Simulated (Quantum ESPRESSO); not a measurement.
**TePb (Fm-3m): phonons against volume**

Which modes of TePb drive its thermal expansion?

Main program and level: Quantum ESPRESSO 7.5; DFT PBE, scalar-relativistic, plane waves, GBRV ultrasoft pseudopotentials.

**Measured values to reproduce.**

For PbTe, rocksalt (melt-grown single-crystal fragment, about 42 um across, 125 K), “Correlated local dipoles in PbTe” (2017, arxiv:1709.02863) gives, by single-crystal x-ray diffraction: lattice constant a (cubic lattice constant a at 125 K) 6.4397 ± 0.0001 Å.

“Lattice Properties of PbX (X = S, Se, Te): Experimental Studies and ab initio Calculations Including Spin-Orbit Effects” (2008, arxiv:0808.3152) quotes from earlier work for PbTe, rock salt (bulk crystal, 300 K): infrared mode (TO at Gamma) 32 cm⁻¹ [soft, strongly temperature-dependent mode (18 cm-1 at 5 K); room-temperature value not …].

## (1) Starting point

It takes space group Fm-3m (No. 225, cubic). Conventional cell: a = 6.462 Å, b = 6.462 Å, c = 6.462 Å, α = 90.00°, β = 90.00°, γ = 90.00°. Nearest to Te lie 6 Pb at 3.23 Å. Nearest to Pb lie 6 Te at 3.23 Å. Farther neighbours and most contacts between anions are not listed.

## (2) A first coarse run

Before spending time, one coarse run tells the gap and the pressure of the starting cell.

Input file probe.in:

```
&control
   calculation = 'scf'
   prefix = 'x'
   outdir = './tmp'
   pseudo_dir = './pseudo'
   tprnfor = .true.
   tstress = .true.
   verbosity = 'high'
/
&system
   ibrav = 0
   nat = 2
   ntyp = 2
   ecutwfc = 40.0
   ecutrho = 240.0
   occupations = 'smearing'
   smearing = 'gaussian'
   degauss = 0.01
/
&electrons
   conv_thr = 1.0d-07
   mixing_beta = 0.7
   electron_maxstep = 100
/
ATOMIC_SPECIES
 Te    127.6000  Te.upf
 Pb    207.2000  Pb.upf
CELL_PARAMETERS angstrom
     0.000000000    3.231000000    3.231000000
     3.231000000    0.000000000    3.231000000
     3.231000000    3.231000000    0.000000000
ATOMIC_POSITIONS crystal
 Te     0.500000000   0.500000000   0.500000000
 Pb     0.000000000   0.000000000   0.000000000
K_POINTS automatic
 6 6 6 0 0 0
```

Command:

```sh
$ OMP_NUM_THREADS=1 mpirun -n 8 pw.x -nk 8 -in probe.in > probe.out
```

What it wrote:

```text
Program PWSCF v.7.5

     This program is part of the open-source Quantum ESPRESSO suite
     for quantum simulation of materials; please cite
         "P. Giannozzi et al., J. Phys.:Condens. Matter 21 395502 (2009);
         "P. Giannozzi et al., J. Phys.:Condens. Matter 29 465901 (2017);
         "P. Giannozzi et al., J. Chem. Phys. 152 154105 (2020);
     in publications or presentations arising from this work. More details at

     Message from routine setup:
     using ibrav=0 with symmetry is DISCOURAGED, use correct ibrav instead

     G-vector sticks info
     --------------------
     sticks:   dense  smooth     PW     G-vecs:    dense   smooth      PW
     Sum        1237     823    253                28571    15593    2637

     Using Slab Decomposition

     bravais-lattice index     =            0
     lattice parameter (alat)  =       8.6348  a.u.
     unit-cell volume          =     455.2369 (a.u.)^3
     number of atoms/cell      =            2
     number of atomic types    =            2
     number of electrons       =        20.00
     number of Kohn-Sham states=           14
     kinetic-energy cutoff     =      40.0000  Ry
     charge density cutoff     =     240.0000  Ry
     scf convergence threshold =      1.0E-07
     mixing beta               =       0.7000
     number of iterations used =            8  plain     mixing
     Exchange-correlation= SLA  PW   PBE  PBE
                           (   1   4   3   4   0   0   0)

     celldm(1)=   8.634771  celldm(2)=   0.000000  celldm(3)=   0.000000
     celldm(4)=   0.000000  celldm(5)=   0.000000  celldm(6)=   0.000000

     crystal axes: (cart. coord. in units of alat)
               a(1) = (   0.000000   0.707107   0.707107 )
               a(2) = (   0.707107   0.000000   0.707107 )
               a(3) = (   0.707107   0.707107   0.000000 )

     reciprocal axes: (cart. coord. in units 2 pi/alat)
               b(1) = ( -0.707107  0.707107  0.707107 )
               b(2) = (  0.707107 -0.707107  0.707107 )
               b(3) = (  0.707107  0.707107 -0.707107 )

     PseudoPot. # 1 for Te read from file:
     ./pseudo/Te.upf
     Pseudo is Ultrasoft + core correction, Zval =  6.0
     Using radial grid of  891 points,  5 beta functions with:
                l(1) =   0
                l(2) =   0
                l(3) =   1
                l(4) =   1
                l(5) =   2
     Q(r) pseudized with  6 coefficients,  rinner =    1.800   1.800   1.800
                                                       1.800   1.800

     PseudoPot. # 2 for Pb read from file:
     ./pseudo/Pb.upf
     Pseudo is Ultrasoft + core correction, Zval = 14.0
     Using radial grid of  899 points,  6 beta functions with:
                l(1) =   0
                l(2) =   0
                l(3) =   1
                l(4) =   1
                l(5) =   2
                l(6) =   2
     Q(r) pseudized with  6 coefficients,  rinner =    1.000   1.000   1.000
                                                       1.000   1.000

     atomic species   valence    mass     pseudopotential
     Te                6.00   127.60000     Te( 1.00)
     Pb               14.00   207.20000     Pb( 1.00)

     48 Sym. Ops., with inversion, found

                                    s                        frac. trans.

      isym =  1     identity

 cryst.   s( 1) = (     1          0          0      )
                  (     0          1          0      )
                  (     0          0          1      )

 cart.    s( 1) = (  1.0000000 -0.0000000  0.0000000 )
                  ( -0.0000000  1.0000000  0.0000000 )
                  ( -0.0000000  0.0000000  1.0000000 )

      isym =  2     180 deg rotation - cart. axis [0,0,1]

 cryst.   s( 2) = (     0          1         -1      )
                  (     1          0         -1      )
                  (     0          0         -1      )

 cart.    s( 2) = ( -1.0000000  0.0000000  0.0000000 )
                  (  0.0000000 -1.0000000  0.0000000 )
                  (  0.0000000 -0.0000000  1.0000000 )

      isym =  3     180 deg rotation - cart. axis [0,1,0]

 cryst.   s( 3) = (     0         -1          1      )
                  (     0         -1          0      )
                  (     1         -1          0      )

 cart.    s( 3) = ( -1.0000000 -0.0000000 -0.0000000 )
                  (  0.0000000  1.0000000 -0.0000000 )
                  (  0.0000000  0.0000000 -1.0000000 )

      isym =  4     180 deg rotation - cart. axis [1,0,0]

 cryst.   s( 4) = (    -1          0          0      )
                  (    -1          0          1      )
                  (    -1          1          0      )

 cart.    s( 4) = (  1.0000000  0.0000000 -0.0000000 )
                  ( -0.0000000 -1.0000000 -0.0000000 )
                  ( -0.0000000 -0.0000000 -1.0000000 )

      isym =  5     180 deg rotation - cart. axis [1,1,0]

 cryst.   s( 5) = (    -1          0          1      )
[...]
cart.    s( 5) = ( -0.0000000  1.0000000 -0.0000000 )
[...]
isym =  6     180 deg rotation - cart. axis [1,-1,0]

 cryst.   s( 6) = (     0         -1          0      )
[...]
cart.    s( 6) = (  0.0000000 -1.0000000 -0.0000000 )
[...]
isym =  7      90 deg rotation - cart. axis [0,0,-1]

 cryst.   s( 7) = (     0          1          0      )
[...]
cart.    s( 7) = (  0.0000000  1.0000000  0.0000000 )
[...]
isym =  8      90 deg rotation - cart. axis [0,0,1]

 cryst.   s( 8) = (     1          0         -1      )
[...]
cart.    s( 8) = ( -0.0000000 -1.0000000  0.0000000 )
[...]
isym =  9     180 deg rotation - cart. axis [1,0,1]

 cryst.   s( 9) = (    -1          1          0      )
[...]
cart.    s( 9) = (  0.0000000  0.0000000  1.0000000 )
[...]
isym = 10     180 deg rotation - cart. axis [-1,0,1]

 cryst.   s(10) = (     0          0         -1      )
[...]
cart.    s(10) = ( -0.0000000  0.0000000 -1.0000000 )
[...]
isym = 11      90 deg rotation - cart. axis [0,1,0]

 cryst.   s(11) = (     0          0          1      )
[...]
cart.    s(11) = ( -0.0000000 -0.0000000  1.0000000 )
[...]
isym = 12      90 deg rotation - cart. axis [0,-1,0]

 cryst.   s(12) = (     1         -1          0      )
[...]
cart.    s(12) = (  0.0000000 -0.0000000 -1.0000000 )
[...]
5.6957   7.1225   9.2267  11.7138  11.7138  12.0921

     occupation numbers
     1.0000   1.0000   1.0000   1.0000   1.0000   1.0000   1.0000   1.0000
     1.0000   1.0000   0.0000   0.0000   0.0000   0.0000

          k = 0.3536 0.1179-0.1179 (  1955 PWs)   bands (ev):

    -9.2841  -9.2631  -9.2564  -9.2430  -9.2401  -3.7329   0.1883   5.5328
     5.6049   6.2708   9.6823  10.9148  11.0465  12.3547

     occupation numbers
     1.0000   1.0000   1.0000   1.0000   1.0000   1.0000   1.0000   1.0000
     1.0000   1.0000   0.0000   0.0000   0.0000   0.0000

          k =-0.2357-0.4714 0.4714 (  1942 PWs)   bands (ev):

    -9.2873  -9.2700  -9.2512  -9.2404  -9.2354  -3.0774  -0.8367   5.1399
     5.8155   6.1925   9.6533   9.9028  10.7201  13.8084

     occupation numbers
     1.0000   1.0000   1.0000   1.0000   1.0000   1.0000   1.0000   1.0000
     1.0000   1.0000   0.0000   0.0000   0.0000   0.0000

          k =-0.1179-0.3536 0.3536 (  1943 PWs)   bands (ev):

    -9.2803  -9.2734  -9.2496  -9.2405  -9.2401  -3.2620  -0.6294   4.8002
     6.4303   6.9217   8.9268   9.0908  11.4078  14.3735

     occupation numbers
     1.0000   1.0000   1.0000   1.0000   1.0000   1.0000   1.0000   1.0000
     1.0000   1.0000   0.0000   0.0000   0.0000   0.0000

          k = 0.0000-0.2357 0.2357 (  1943 PWs)   bands (ev):

[...]
occupation numbers
[...]
k = 0.4714 0.0000-0.0000 (  1948 PWs)   bands (ev):

[...]
occupation numbers
[...]
k =-0.1179-0.5893 0.5893 (  1941 PWs)   bands (ev):

[...]
occupation numbers
[...]
k =-0.0000-0.4714 0.4714 (  1935 PWs)   bands (ev):

[...]
occupation numbers
[...]
k =-0.7071 0.0000 0.0000 (  1964 PWs)   bands (ev):

    -9.3240  -9.2647  -9.2518  -9.2288  -9.2288  -2.8728   0.1590   2.9723
[...]
occupation numbers
     1.0000   1.0000   1.0000   1.0000   1.0000   1.0000   1.0000   1.0000
[...]
k =-0.2357-0.4714 0.7071 (  1938 PWs)   bands (ev):

    -9.2949  -9.2642  -9.2546  -9.2391  -9.2359  -3.2043  -0.3274   4.4456
[...]
occupation numbers
     1.0000   1.0000   1.0000   1.0000   1.0000   1.0000   1.0000   1.0000
     1.0000   1.0000   0.0000   0.0000   0.0000   0.0000

          k =-0.1179-0.3536 0.5893 (  1944 PWs)   bands (ev):

    -9.2983  -9.2666  -9.2474  -9.2451  -9.2322  -2.8247  -0.7047   4.1516
     4.2623   7.0521   8.9471  11.9843  12.2899  14.1121

     occupation numbers
     1.0000   1.0000   1.0000   1.0000   1.0000   1.0000   1.0000   1.0000
     1.0000   1.0000   0.0000   0.0000   0.0000   0.0000

          k =-0.7071 0.2357 0.0000 (  1940 PWs)   bands (ev):

    -9.3113  -9.2598  -9.2561  -9.2381  -9.2288  -2.7587  -0.3680   3.3060
     4.1269   6.2108  10.2692  11.7610  13.4452  13.5700

     occupation numbers
     1.0000   1.0000   1.0000   1.0000   1.0000   1.0000   1.0000   1.0000
     1.0000   1.0000   0.0000   0.0000   0.0000   0.0000

     the Fermi energy is     7.8324 ev

!    total energy              =    -190.71510700 Ry
     estimated scf accuracy    <          5.5E-09 Ry
     smearing contrib. (-TS)   =      -0.00000025 Ry
     internal energy E=F+TS    =    -190.71510674 Ry

     The total energy is F=E-TS. E is the sum of the following terms:
     one-electron contribution =     -45.93363328 Ry
     hartree contribution      =      35.15605974 Ry
     xc contribution           =     -77.83932309 Ry
     ewald contribution        =    -102.09821012 Ry

     convergence has been achieved in   7 iterations

     negative rho (up, down):  1.601E-02 0.000E+00

     Forces acting on atoms (cartesian axes, Ry/au):

     atom    1 type  1   force =     0.00000000    0.00000000   -0.00000000
     atom    2 type  2   force =    -0.00000000   -0.00000000    0.00000000
     The non-local contrib.  to forces
     atom    1 type  1   force =     0.00000000    0.00000000   -0.00000000
     atom    2 type  2   force =     0.00000000    0.00000000   -0.00000000
     The ionic contribution  to forces
     atom    1 type  1   force =    -0.00000000    0.00000000   -0.00000000
     atom    2 type  2   force =    -0.00000000   -0.00000000   -0.00000000
     The local contribution  to forces
     atom    1 type  1   force =     0.00000000    0.00000000   -0.00000000
     atom    2 type  2   force =     0.00000000    0.00000000    0.00000000
     The core correction contribution to forces
     atom    1 type  1   force =     0.00000000   -0.00000000    0.00000000
     atom    2 type  2   force =     0.00000000    0.00000000    0.00000000
     The Hubbard contrib.    to forces
     atom    1 type  1   force =     0.00000000    0.00000000    0.00000000
     atom    2 type  2   force =     0.00000000    0.00000000    0.00000000
     The SCF correction term to forces
     atom    1 type  1   force =    -0.00000000    0.00000000    0.00000000
     atom    2 type  2   force =     0.00000000   -0.00000000   -0.00000000

     Total force =     0.000000     Total SCF correction =     0.000000

     Computing stress (Cartesian axis) and pressure

     negative rho (up, down):  1.601E-02 0.000E+00
          total   stress  (Ry/bohr**3)                   (kbar)     P=       20.16
   0.00013702  -0.00000000   0.00000000           20.16       -0.00        0.00
  -0.00000000   0.00013702   0.00000000           -0.00       20.16        0.00
   0.00000000   0.00000000   0.00013702            0.00        0.00       20.16

     kinetic stress (kbar)   6568.22      0.00      0.00
                                0.00   6568.22     -0.00
                                0.00     -0.00   6568.22

     local   stress (kbar)   3819.18     -0.00      0.00
                               -0.00   3819.18     -0.00
                                0.00     -0.00   3819.18

     nonloc. stress (kbar)    440.95     -0.00     -0.00
                               -0.00    440.95      0.00
                               -0.00     -0.00    440.95

     hartree stress (kbar)   3786.77      0.00     -0.00
                                0.00   3786.77      0.00
                               -0.00      0.00   3786.77

     exc-cor stress (kbar)  15472.35     -0.00      0.00
                               -0.00  15472.35      0.00
                                0.00      0.00  15472.35

     corecor stress (kbar) -19069.99     -0.00      0.00
                               -0.00 -19069.99     -0.00
                                0.00     -0.00 -19069.99

     ewald   stress (kbar) -10997.33      0.00      0.00
                                0.00 -10997.33      0.00
                                0.00      0.00 -10997.33

     hubbard stress (kbar)      0.00      0.00      0.00
                                0.00      0.00      0.00
                                0.00      0.00      0.00

     DFT-D   stress (kbar)      0.00      0.00      0.00
[...]
XDM     stress (kbar)      0.00      0.00      0.00
[...]
dft-nl  stress (kbar)      0.00      0.00      0.00
                                0.00      0.00      0.00
                                0.00      0.00      0.00

     TS-vdW  stress (kbar)      0.00      0.00      0.00
                                0.00      0.00      0.00
                                0.00      0.00      0.00

     MDB     stress (kbar)      0.00      0.00      0.00
                                0.00      0.00      0.00
                                0.00      0.00      0.00

     3D-RISM stress (kbar)      0.00      0.00      0.00
                                0.00      0.00      0.00
                                0.00      0.00      0.00

     Writing all to output data dir ./tmp/x.save/ :
     XML data file, charge density, pseudopotentials, collected wavefunctions

   JOB DONE.
```

It took 2.3 s on 8 MPI ranks of Arm Neoverse V2, shared host; 18 s of CPU time.

Numbers from this step:

* volume per atom: 33.73 Å³
* pressure: 2.016 GPa
* gap on the k-mesh: 0.7052 eV

The start is under 2.0 GPa at this level and looks like an insulator or semiconductor on this mesh.

(Continued in part 2 of 8.)

[Logs are printed without paths, hosts, clocks, repeated set-up lines and the standing remarks that a program may print on its own settings, such as how far it seeks lower states.]

[Hosts, paths, dates, database ids (printed as entryN), source tags and the programs' standing remarks are cut or masked in the printed files.]

[A step with changed settings may run another functional than the one named; its input shows which.]

[Pressures of single members of a volume series are the stress at the run's cutoff; with an incomplete basis they can lie off −dE/dV of the same runs, and they are not shown converged.]
